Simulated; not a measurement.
# Sensitivity of the G0W0 gap of Ta2O5 (Pmmn)

A base run on Ta2O5 (Pmmn), then changed inputs.

Calculated with an electronic-structure code; G0W0 on LDA, plane waves, PAW; PAW set soft_1.

## 1. Set-up

It takes space group Pmmn (No. 59, orthorhombic). Conventional cell: a = 3.841 Å, b = 13.037 Å, c = 3.874 Å, α = 90.00°, β = 90.00°, γ = 90.00°. Ta has 6 O at 1.88 to 2.21 Å nearest. O has 3 Ta at 1.99 to 2.21 Å nearest. O has 2 Ta at 1.88 to 2.00 Å nearest. Nearest to O lie 2 Ta at 1.90 Å. Farther neighbours and most contacts between anions are not listed.

Structure file:

```cif
data_structure
_symmetry_space_group_name_H-M 'P 1'
_symmetry_Int_Tables_number 1
_cell_length_a 3.8409
_cell_length_b 13.0373
_cell_length_c 3.8742
_cell_angle_alpha 90.000
_cell_angle_beta 90.000
_cell_angle_gamma 90.000
_cell_volume 194.00
loop_
_atom_site_label
_atom_site_type_symbol
_atom_site_fract_x
_atom_site_fract_y
_atom_site_fract_z
_atom_site_occupancy
Ta1 Ta 0.00000 0.14580 0.02271 1
Ta2 Ta 0.50000 0.35420 0.97729 1
Ta3 Ta 0.50000 0.64580 0.97729 1
Ta4 Ta 0.00000 0.85420 0.02271 1
O5 O 0.50000 0.18523 0.00206 1
O6 O 0.00000 0.31477 0.99794 1
O7 O 0.00000 0.68523 0.99794 1
O8 O 0.50000 0.81477 0.00206 1
O9 O 0.00000 0.85107 0.50765 1
O10 O 0.50000 0.64893 0.49235 1
O11 O 0.50000 0.35107 0.49235 1
O12 O 0.50000 0.50000 0.99500 1
O13 O 0.00000 0.00000 0.00500 1
O14 O 0.00000 0.14893 0.50765 1
```

The cell and positions are those that the Materials Project relaxed with its own functionals (PBE, PBE+U or r2SCAN), kept fixed. Spin-orbit coupling is left out unless a step names it.

## 2. The base run: 4×2×4 mesh, 155 empty bands, screening to 50 eV, PAW set soft_1 files

Now the one-shot GW correction: screening in the RPA, then the self-energy of the levels asked for. This step takes PAW set soft_1 files.

input.yaml

```yaml
crystal:
  lattice:
    - [3.84085413, 0.0, 0.0]
    - [0.0, 13.0373230544, 0.0]
    - [0.0, 0.0, 3.8741645114]
  atoms:
    - { symbol: Ta, position: [0.0, 0.14579693, 0.02271197] }
    - { symbol: Ta, position: [0.5, 0.35420307, 0.97728803] }
    - { symbol: Ta, position: [0.5, 0.64579693, 0.97728803] }
    - { symbol: Ta, position: [0.0, 0.85420307, 0.02271197] }
    - { symbol: O, position: [0.5, 0.18522554, 0.00205837] }
    - { symbol: O, position: [0.0, 0.31477446, 0.99794163] }
    - { symbol: O, position: [0.0, 0.68522554, 0.99794163] }
    - { symbol: O, position: [0.5, 0.81477446, 0.00205837] }
    - { symbol: O, position: [0.0, 0.85107074, 0.50764741] }
    - { symbol: O, position: [0.5, 0.64892926, 0.49235259] }
    - { symbol: O, position: [0.5, 0.35107074, 0.49235259] }
    - { symbol: O, position: [0.5, 0.5, 0.99500122] }
    - { symbol: O, position: [0.0, 0.0, 0.00499878] }
    - { symbol: O, position: [0.0, 0.14892926, 0.50764741] }
kpoints:
  mp_grid: { grid: [4, 2, 4] }
hamiltonian:
  xc: lda
  pseudopotentials: { kind: paw, paw: { folder: soft_1 }, xc_functional: pbe }
scf:
  occupations: { method: fixed }
gw:
  n_empty_bands: 155
  ecut_chi: 50
  qp_bands: [v4, c4]
  qp_kpoints: band_edges
  screening: { model: contour_deformation }
```

Started as:

```
dft run input.yaml --threads 2 --pin off --max-ram 92160MiB --backend cuda --events-out ev --progress --plain --runs-dir out --devices 1 --max-vram 13GiB
```

Numbers of over 12 decimals in the logs are rounded to 6 here.

What it wrote:

```text
GPUs: using 1 of 1 available (devices: 1).
Engine: dft, x86_64-unknown-linux-gnu
Pseudopotentials: kind: paw
Pseudopotential: Ta, paw, valence charge 13, recommended cutoff 420 eV (normal), soft_1/Ta.paw
Pseudopotential: O, paw, valence charge 6, recommended cutoff 420 eV (normal), soft_1/O.paw
Functional definition: SPW92
  exchange = slater_x
  correlation = pw_c
device memory: the entry about to start is reckoned to put 2.3 GiB on a device that reports 29.8 GiB free (of which the cap on the GPU budget leaves the run 13.0 GiB)
GPU FFT provider: cuFFT
GPU libraries: cuBLAS 13.8.2, cuFFT 12.4.0, cuSOLVER 12.3.4
Crystal: 14 atoms, lattice volume = 193.997 Å³
Basis set: ecut = 420 eV, 3823 PW (Γ)
Bands: 70, of which v1, the nominal top of the filled ones, is band 56 counted from 1 (55 counted from 0)
Symmetry: 8 space group operations
Space group: Pmmn (ITA 59), of the structure as read, at distance tolerance 5.8e-5 Å
k-points: 18 of 32
Non-local potential: Ta, projectors of the file, l = 0: 3, l = 1: 2, l = 2: 2, l = 3: 1
Non-local potential: O, projectors of the file, l = 0: 2, l = 1: 2, l = 2: 1
PAW form: soft (Blöchl's): semilocal exchange-correlation on the pseudo side does not see the compensation charge
PAW frozen core: Ta, regenerated for the run's functional, and the local potential with it (the file was generated under x = pbe(κ = 0.804, μ = 0.219515), c = pbe(β = 0.066725))
PAW frozen core: O, regenerated for the run's functional, and the local potential with it (the file was generated under x = pbe(κ = 0.804, μ = 0.219515), c = pbe(β = 0.066725))
PAW one-centre angular grid: Ta, 590 points (default); XC on 64 Gauss nodes
PAW one-centre angular grid: O, 110 points (default); XC on 64 Gauss nodes
Initial density: superposition of atomic densities (chi_scale 0.1, normalization cell, long waves kept (reshape's long-wave potential 0.02 eV rms))
Initial wavefunctions: pseudopotential atomic-orbital guess
GPU buffer pool allocated for 65610 grid points (all kernels)
GPU transforms: local potential and band sums: pruned to the plane-wave sphere, on 25×90×25
Functional: x = slater, c = lda
SCF iter   1: F=—  HF=-44302.657111 eV  |F-HF|=—  |Δ(HF+E_count)|=         —  Δρ=6.30e-2  dr2=6.81e0  ethr=3.10e-3  ⟨swp⟩=3.9  Hψ=4050  notcnv=0  defer=174
preconditioner: auto → Resta (q_TF=auto, 2.490 Å⁻¹)  ε∞=5.2  [insulator: Δε(μ)=2.668 eV  Ē_g=11.649 eV  n_scr=50 (ndim 8)  ℏωp=23.8 eV  f_vac=0.086  ε∞_Penn≈5.2]
SCF iter   2: F=—  HF=-44301.386032 eV  |F-HF|=—  |Δ(HF+E_count)|=    1.27e0  Δρ=3.36e-2  dr2=1.50e0  ethr=3.10e-3  ⟨swp⟩=2.0  Hψ=2119  notcnv=0  defer=190
SCF iter   3: F=—  HF=-44301.064765 eV  |F-HF|=—  |Δ(HF+E_count)|=   3.21e-1  Δρ=1.49e-2  dr2=5.04e-1  ethr=1.34e-3  ⟨swp⟩=2.0  Hψ=1663  notcnv=0  defer=214
[...]
E_vxc        = -1823.446659  (∫ρ·V_xc dr)
  E_paw        = -33751.141980  (= ΣΔE_a)
  E_vpaw       = -877.128655  (= ΣTr[D̂ρ^β])
  E_aug_tail   = 0.008456  (compensation charges beyond the density's cutoff)
  E_ewald      = -6821.812195
  E_core_change = 2.005203  (= ΣΔE_core)
  E_smearing   = -0.000000  (= −TS)
  E_closure    = 0.000000  (closes the sum)
  Σ components = -44300.938448   (vs F -44300.938448, Δ=0.00e0)
--- Band table (eV; the first three rows and the last of 18) ---
  k-point 0: bands = [... 52 lower, 5.7607, 5.8359, 5.9144, 5.9810, 8.8096, 8.8366, 9.2338, 9.2645, ... 10 higher]
  k-point 1: bands = [... 52 lower, 5.2041, 5.4362, 5.9453, 6.1205, 10.2892, 10.4754, 10.5219, 10.6327, ... 10 higher]
  k-point 2: bands = [... 52 lower, 4.9566, 5.2839, 6.2895, 6.3018, 10.6478, 10.8175, 11.9810, 12.0486, ... 10 higher]
  k-point 17: bands = [... 52 lower, 6.4857, 6.4857, 6.5959, 6.5959, 9.7562, 9.7562, 11.5351, 11.5351, ... 10 higher]
--- G₀W₀: contour deformation, 6 samples at zero and on the imaginary axis and 2 off it, 32 q-points, 155 empty bands' worth ---
  eigenvalues of the whole cell's RPA ε∞ on this k-mesh (on a slab, of 1 + 4πα/V) = 4.6983, 4.9162, 7.1398; static W/v taken at q = 0 is 0.168399
  bands read: the sum over 211 bands ends inside a degenerate multiplet in 12 slots, whose members it reads at an even weight; the widest, k=3: bands 211 to 212 (counted from 1) at 1/2 each
  gw.qp_kpoints: band_edges: 13 of 18 stored k-points solved, in 1 pass; an edge of the gap read off the rows below is read off those points alone
    valence top: of the k-points left out ik 16 came nearest to being solved in a further pass, in band 53 (counted from 1, as in the quasiparticle table): it holds the edge there only if its correction is more favourable than any solved in that band by at least 0.552 eV; those differ by 0.164 eV
    conduction bottom: of the k-points left out ik 7 came nearest to being solved in a further pass, in band 57 (counted from 1, as in the quasiparticle table): it holds the edge there only if its correction is more favourable than any solved in that band by at least 0.869 eV; those differ by 0.111 eV
    ik  band        ε_KS         Σx   Σc(E_QP)       V_xc       Z   E_QP_lin       E_QP  E_QP is
     0    53      5.7607   -24.9214     4.6870   -20.1598  0.7329     5.6860     5.6861  root
     0    54      5.8359   -27.1450     4.9397   -22.1617  0.7477     5.7921     5.7922  root
     0    55      5.9144   -25.3083     4.6562   -20.6197  0.7374     5.8819     5.8819  root
     0    56      5.9810   -27.7621     5.0052   -22.7263  0.7521     5.9503     5.9503  root
     0    57      8.8096   -13.0774    -4.1327   -18.7842  0.8011    10.4200    10.3837  root
     0    58      8.8366   -13.1978    -4.0507   -18.8154  0.8006    10.4390    10.4035  root
     0    59      9.2338   -13.3730    -4.3273   -19.3263  0.7964    10.9032    10.8599  root
     0    60      9.2645   -13.4236    -4.2776   -19.3252  0.7962    10.9305    10.8885  root
[...]
17    57      9.7562   -13.6200    -4.5142   -19.8157  0.7887    11.4893    11.4377  root
    17    58      9.7562   -13.6200    -4.5142   -19.8157  0.7887    11.4893    11.4377  root
    17    59     11.5351   -15.0101    -4.9555   -21.7465  0.7571    13.3978    13.3160  root
    17    60     11.5351   -15.0101    -4.9555   -21.7465  0.7571    13.3978    13.3160  root
[key lines of the parts left out:]
SCF converged after 10 iterations
Free energy (F): -44300.938448 eV
Fermi energy:    6.595912 eV
```

Wall time 26 s (1 × NVIDIA H100 80GB HBM3 (shared by 6 runs) with 2 threads of AMD EPYC 7R13 (Zen 3), shared host); peak memory 1.4 GiB; 37 s of CPU time.

This step gave:

- bands summed: 211
- RPA ε∞ on this mesh (eigenvalues): 4.698, 4.916, 7.140
- plane waves in the screening matrix: 139
- q-points in the mesh: 32
- G0W0 gap on the mesh: 3.789 eV
- k of the valence top: -0.5, -0.5, -0.5
- k of the conduction bottom: 0, 0, 0
- starting gap on the mesh: 2.214 eV
- Z at the valence top: 0.7415
- Z at the conduction bottom: 0.8011
- least direct G0W0 gap on the computed points: 4.433 eV

The gap on the mesh goes from 2.21 eV to 3.79 eV, a correction of +1.58 eV. Between the two edge states, bare exchange in place of the xc potential would open the gap by 10.71 eV, and correlation takes back 9.13 eV.

## 3. Variant: fewer bands

Edit input.yaml of step 2 so:

```diff
@@ -28,4 +28,4 @@
 gw:
-  n_empty_bands: 155
-  ecut_chi: 50
+  n_empty_bands: 146
+  ecut_chi: 140
   qp_bands: [v4, c4]
```

What it wrote:

```text
GPUs: using 1 of 1 available (devices: 1).
[...]
GPU FFT provider: cuFFT
GPU libraries: cuBLAS 13.8.2, cuFFT 12.4.0, cuSOLVER 12.3.4
Crystal: 14 atoms, lattice volume = 193.997 Å³
Basis set: ecut = 420 eV, 3823 PW (Γ)
Bands: 70, of which v1, the nominal top of the filled ones, is band 56 counted from 1 (55 counted from 0)
Symmetry: 8 space group operations
[...]
k-points: 18 of 32
[...]
GPU buffer pool allocated for 65610 grid points (all kernels)
[...]
SCF iter   1: F=—  HF=-44302.657111 eV  |F-HF|=—  |Δ(HF+E_count)|=         —  Δρ=6.30e-2  dr2=6.81e0  ethr=3.10e-3  ⟨swp⟩=3.9  Hψ=4050  notcnv=0  defer=174
[...]
SCF iter  10: F=-44300.938448 eV  HF=-44300.938448 eV  |F-HF|=1.70e-8  |Δ(HF+E_count)|=   8.84e-7  Δρ=4.60e-6  dr2=5.71e-8  ethr=8.93e-11  ⟨swp⟩=10.1  Hψ=4890  notcnv=0
SCF 1 converged in 10 iterations: F = -44300.938448 eV  dr2 = 5.71e-8
[...]
NSCF: frozen V_eff on 18 k-points
[...]
G₀W₀ screening: q 1/18
[... further progress lines ...]
SCF converged after 10 iterations
Free energy (F): -44300.938448 eV
[...]
Internal energy: -44300.938448 eV  (E = F + TS)
E sigma→0 (E₀):  -44300.938448 eV
Fermi energy:    6.595912 eV
[...]
--- Band table (eV; the first three rows and the last of 18) ---
  k-point 0: bands = [... 52 lower, 5.7607, 5.8359, 5.9144, 5.9810, 8.8096, 8.8366, 9.2338, 9.2645, ... 10 higher]
  k-point 1: bands = [... 52 lower, 5.2041, 5.4362, 5.9453, 6.1205, 10.2892, 10.4754, 10.5219, 10.6327, ... 10 higher]
  k-point 2: bands = [... 52 lower, 4.9566, 5.2839, 6.2895, 6.3018, 10.6478, 10.8175, 11.9810, 12.0486, ... 10 higher]
  k-point 17: bands = [... 52 lower, 6.4857, 6.4857, 6.5959, 6.5959, 9.7562, 9.7562, 11.5351, 11.5351, ... 10 higher]
[...]
0    53      5.7607   -24.9214     4.8208   -20.1598  0.7216     5.8198     5.8199  root
     0    54      5.8359   -27.1450     5.0383   -22.1617  0.7396     5.8908     5.8909  root
     0    55      5.9144   -25.3083     4.7856   -20.6197  0.7258     6.0112     6.0114  root
     0    56      5.9810   -27.7621     5.1023   -22.7263  0.7442     6.0474     6.0475  root
     0    57      8.8096   -13.0774    -4.0277   -18.7842  0.7967    10.5323    10.4887  root
     0    58      8.8366   -13.1978    -3.9450   -18.8154  0.7959    10.5520    10.5092  root
     0    59      9.2338   -13.3730    -4.2295   -19.3263  0.7916    11.0096    10.9576  root
     0    60      9.2645   -13.4236    -4.1788   -19.3252  0.7912    11.0374    10.9873  root
[...]
17    57      9.7562   -13.6200    -4.4158   -19.8157  0.7837    11.5968    11.5361  root
    17    58      9.7562   -13.6200    -4.4158   -19.8157  0.7837    11.5968    11.5361  root
    17    59     11.5351   -15.0101    -4.8811   -21.7465  0.7487    13.4833    13.3904  root
    17    60     11.5351   -15.0101    -4.8811   -21.7465  0.7487    13.4833    13.3904  root
```

Elapsed: 42 s, on 1 × NVIDIA H100 80GB HBM3 (shared by 6 runs) with 2 threads; peak memory 2.8 GiB.

Against the base:

| setting | base | variant |
| --- | --- | --- |
| empty bands | 155 | 146 |
| screening cutoff (eV) | 50 | 140 |

| quantity | variant | base |
| --- | --- | --- |
| starting gap on the mesh | 2.214 | 2.214 |
| G0W0 gap on the mesh | 3.741 | 3.789 |
| least direct G0W0 gap on the computed points | 4.441 | 4.433 |
| Z at the valence top | 0.728 | 0.741 |
| Z at the conduction bottom | 0.797 | 0.801 |

## 4. Results

```
base        : 3.79 eV, 26 s
fewer bands : 3.74 eV, 42 s
```

**Reading.** Fewer bands: the gap moves by −0.05 eV; such settings are too crude to quote. The variant differs from the base in empty bands and screening cutoff together, so the change can't be laid to one of them. All runs here use a coarse mesh and modest cutoffs; they test settings and are not final values. The 4×2×4 mesh is coarse for this cell (its supercell is 15 Å along the shortest edge). The RPA ε∞ on it, from the LDA start, is 4.70, 4.92 and 7.14; such meshes misread the long-range screening, most where the gap is narrow. The many-body steps are scalar-relativistic: spin-orbit coupling is not in them.

[Paths, hosts, dates, memory and timing lines, banners, echoed tables and standing remarks are left out of the program output.]

[Logs are printed without paths, hosts, clocks, repeated set-up lines and the standing remarks that a program may print on its own settings, such as how far it seeks lower states.]

[Runs of the session that timed out or met a known fault of the program may be left out.]

[Cells called generated may have been cut or substituted from an entry of the Crystallography Open Database or the Materials Project.]

[Hosts, paths, dates, database ids (printed as entryN), source tags and the programs' standing remarks are cut or masked in the printed files.]
